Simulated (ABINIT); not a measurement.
# SnSe2 (P-3m1): G0W0 in ABINIT against the bands in the self-energy

Aim: move the bands in the self-energy of a G0W0 run on SnSe2 (P-3m1) over a wide range.

Main program and level: ABINIT 10.8.3; PBE and many-body steps on it, plane waves.

Most raw output is cut from this account.

## Step 1: The structure

It takes space group P-3m1 (No. 164, trigonal). Conventional cell: a = 3.811 Å, b = 3.811 Å, c = 6.136 Å, α = 90.00°, β = 90.00°, γ = 120.00°. Nearest to Sn lie 6 Se at 2.68 Å. Nearest to Se lie 3 Sn at 2.68 Å. Farther neighbours and most contacts between anions are not listed.

The cell and positions come from the Crystallography Open Database and are kept as given unless a step says otherwise.

## Step 2: Screening, 3×3×2 mesh, 377 bands, screening to 217.7 eV

This step: ABINIT 10.8.3; RPA screening on PBE, plane waves, norm-conserving pseudopotentials.

The RPA dielectric matrix is built and inverted for each q.

Contents of run.abi:

```
acell 3*1.0 Angstrom
rprim 
  3.810999999987 0.000000000003 0.000000000000
  -1.905499999996 3.300422813810 0.000000000000
  0.000000000000 0.000000000000 6.136000000000
ntypat 2
znucl 50 34
natom 3
typat 1 2 2
xred 
  0.000000000000 0.000000000000 0.000000000000
  0.333333333333 0.666666666667 0.249000000000
  0.666666666667 0.333333333333 0.751000000000
pp_dirpath "pseudos"
pseudos "Sn.upf, Se.upf"
ecut 39
ngkpt 3 3 2
nshiftk 1
shiftk 0 0 0
kptopt 1
chksymbreak 0
istwfk *1
occopt 1
irdwfk 1
optdriver 3
nband 377
ecuteps 8
inclvkb 2
awtr 1
symchi 1
indata_prefix "in"
outdata_prefix "out"
tmpdata_prefix "tmp"
```

Launch:

```bash
$ OMP_NUM_THREADS=1 mpirun -n 8 abinit run.abi > log
```

It took 3.1 min on 8 MPI ranks of Arm Neoverse N1, shared host; peak memory 2.6 GiB.

This step gave:

* ε∞ with local fields, on this mesh, along the program's q direction: 20.24
* the same without local fields: 23.04
* plasma frequency: 28.67 eV
* plane waves in the screening matrix: 573

Local fields lower ε∞ by 12 %. On a Γ-centred mesh this coarse the value itself is usually too large, while a short band sum pulls it down.

## Step 3: 31 bands

This step: G0W0 on PBE, plane waves, norm-conserving pseudopotentials.

Changes to run.abi since step 2:

```diff
@@ -24,8 +24,15 @@
 irdwfk 1
-optdriver 3
-nband 377
+optdriver 4
+nband 31
+gwcalctyp 0
+ecutsigx 39
+symsigma 1
+nkptgw 1
+kptgw 
+  0.0000000000 0.0000000000 0.0000000000
+bdgw 
+  21 25
 ecuteps 8
-inclvkb 2
-awtr 1
-symchi 1
+irdscr 1
+ppmodel 1
 indata_prefix "in"
```

The job ended after 7.9 s (8 MPI ranks; peak memory 1.8 GiB).

Numbers from this step:

```yaml
g0w0_gap_on_the_points_computed: 1.789 eV
starting_gap_on_the_mesh: 1.063 eV
k_of_the_valence_top: 0, 0, 0
k_of_the_conduction_bottom: 0, 0, 0
z_at_the_valence_top: 0.809
z_at_the_conduction_bottom: 0.824
least_direct_g0w0_gap_on_the_computed_points: 1.789 eV
```

## Step 4: 34 bands

Changes to run.abi since step 3:

```diff
@@ -25,3 +25,3 @@
 optdriver 4
-nband 31
+nband 34
 gwcalctyp 0
```

Wall time 8.8 s (8 MPI ranks); peak memory 1.8 GiB.

Numbers from this step:

```
G0W0 gap on the points computed              : 1.799 eV
starting gap on the mesh                     : 1.063 eV
k of the valence top                         : 0, 0, 0
k of the conduction bottom                   : 0, 0, 0
Z at the valence top                         : 0.805
Z at the conduction bottom                   : 0.82
least direct G0W0 gap on the computed points : 1.799 eV
```

## Step 5: 54 bands

Changes to run.abi since step 4:

```diff
@@ -25,3 +25,3 @@
 optdriver 4
-nband 34
+nband 54
 gwcalctyp 0
```

The job ended after 10 s (8 MPI ranks; peak memory 1.9 GiB).

This step gave:

- G0W0 gap on the points computed: 1.882 eV
- starting gap on the mesh: 1.063 eV
- k of the valence top: 0, 0, 0
- k of the conduction bottom: 0, 0, 0
- Z at the valence top: 0.794
- Z at the conduction bottom: 0.81
- least direct G0W0 gap on the computed points: 1.882 eV

## Step 6: 112 bands

The self-energy is evaluated for the states that the input lists, and the levels follow from it, in one-shot runs by the linearised quasiparticle equation.

Changes to run.abi since step 5:

```diff
@@ -25,3 +25,3 @@
 optdriver 4
-nband 54
+nband 112
 gwcalctyp 0
```

Elapsed: 16 s, on 8 MPI ranks; peak memory 2 GiB.

Numbers from this step:

```yaml
g0w0_gap_on_the_points_computed: 1.883 eV
starting_gap_on_the_mesh: 1.063 eV
k_of_the_valence_top: 0, 0, 0
k_of_the_conduction_bottom: 0, 0, 0
least_direct_g0w0_gap_on_the_computed_points: 1.883 eV
```

The gap on the mesh goes from 1.06 eV to 1.88 eV, a correction of +0.82 eV.

## Step 7: 230 bands

Changes to run.abi since step 6:

```diff
@@ -25,3 +25,3 @@
 optdriver 4
-nband 112
+nband 230
 gwcalctyp 0
```

It took 28 s on 8 MPI ranks; peak memory 2.4 GiB.

This step gave:

```
G0W0 gap on the points computed              : 1.879 eV
starting gap on the mesh                     : 1.063 eV
k of the valence top                         : 0, 0, 0
k of the conduction bottom                   : 0, 0, 0
least direct G0W0 gap on the computed points : 1.879 eV
```

Against the run before, the gap moves by −0.004 eV.

## Step 8: 377 bands

Changes to run.abi since step 7:

```diff
@@ -25,3 +25,3 @@
 optdriver 4
-nband 230
+nband 377
 gwcalctyp 0
```

Elapsed: 43 s, on 8 MPI ranks; peak memory 2.9 GiB.

This step gave:

```yaml
g0w0_gap_on_the_points_computed: 1.881 eV
starting_gap_on_the_mesh: 1.063 eV
k_of_the_valence_top: 0, 0, 0
k_of_the_conduction_bottom: 0, 0, 0
least_direct_g0w0_gap_on_the_computed_points: 1.881 eV
```

Against the run before, the gap moves by +0.002 eV.

## Step 9: Side by side

Times are wall times on 8 MPI ranks of Arm Neoverse N1, shared host, good to a factor of about two. A run's time includes the screening step that it read.

| run | mesh | bands | screening cutoff (eV) | DFT gap (eV) | gap on the mesh (eV) | direct (eV) | ε∞ used | time |
| --- | --- | --- | --- | --- | --- | --- | --- | --- |
| 31 bands | 3×3×2 | 31 | 217.7 | 1.063 | 1.789 | 1.789 | 20.24 | 3.2 min |
| 34 bands | 3×3×2 | 34 | 217.7 | 1.063 | 1.799 | 1.799 | 20.24 | 3.2 min |
| 54 bands | 3×3×2 | 54 | 217.7 | 1.063 | 1.882 | 1.882 | 20.24 | 3.3 min |
| 112 bands | 3×3×2 | 112 | 217.7 | 1.063 | 1.883 | 1.883 | 20.24 | 3.4 min |
| 230 bands | 3×3×2 | 230 | 217.7 | 1.063 | 1.879 | 1.879 | 20.24 | 3.6 min |
| 377 bands | 3×3×2 | 377 | 217.7 | 1.063 | 1.881 | 1.881 | 20.24 | 3.8 min |

## Step 10: Outcome

- 31 bands: 1.789 eV
- 34 bands: 1.799 eV
- 54 bands: 1.882 eV
- 112 bands: 1.883 eV
- 230 bands: 1.879 eV
- 377 bands: 1.881 eV
- known limits: not at the basis limit; exchange with frozen shells missing; no spin-orbit coupling; coarse k mesh

**Reading.** The setting moved: bands in the self-energy. From 31 bands to 377 bands the gap moves by +0.09 eV. It holds to 0.03 eV from 54 bands on. Bands and screening cutoff are coupled, so a series along one setting does not show full convergence. Bands and cutoff are finite, so the gap is not at the basis limit. The miss can reach some tenths of an eV and take either sign; the mesh is an error of its own. In the G0W0 runs levels were corrected at 1 k point alone, so a gap called «on the mesh» is the least over those, and an edge elsewhere would be missed. The 3×3×2 mesh is coarse for this cell, which bears on the long-range parts of exchange and screening. The norm-conserving file of at least one element keeps a d shell over frozen s and p shells of the same row. Exchange with those shells is missing from the self-energy, an error of 0.3 to 0.9 eV in cases checked, whose sign depends on which edge lies on those atoms. The many-body steps are scalar-relativistic: spin-orbit coupling is not in them.

[Paths, hosts, dates, memory and timing lines, banners, echoed tables and standing remarks are left out of the program output.]

[Logs are printed without paths, hosts, clocks, repeated set-up lines and the standing remarks that a program may print on its own settings, such as how far it seeks lower states.]

[Runs of the session that timed out or met a known fault of the program may be left out.]

[Hosts, paths, dates, database ids (printed as entryN), source tags and the programs' standing remarks are cut or masked in the printed files.]

[G0W0 gaps are taken among the corrected bands and points alone; a level outside them can change the order at an edge.]

[Where the unnamed code stands beside ABINIT at settings called matched, ABINIT's density can come from a denser mesh and the files from another edition; pairs whose starting gaps differed by over 0.03 eV were left out, so agreement reads better than it is.]
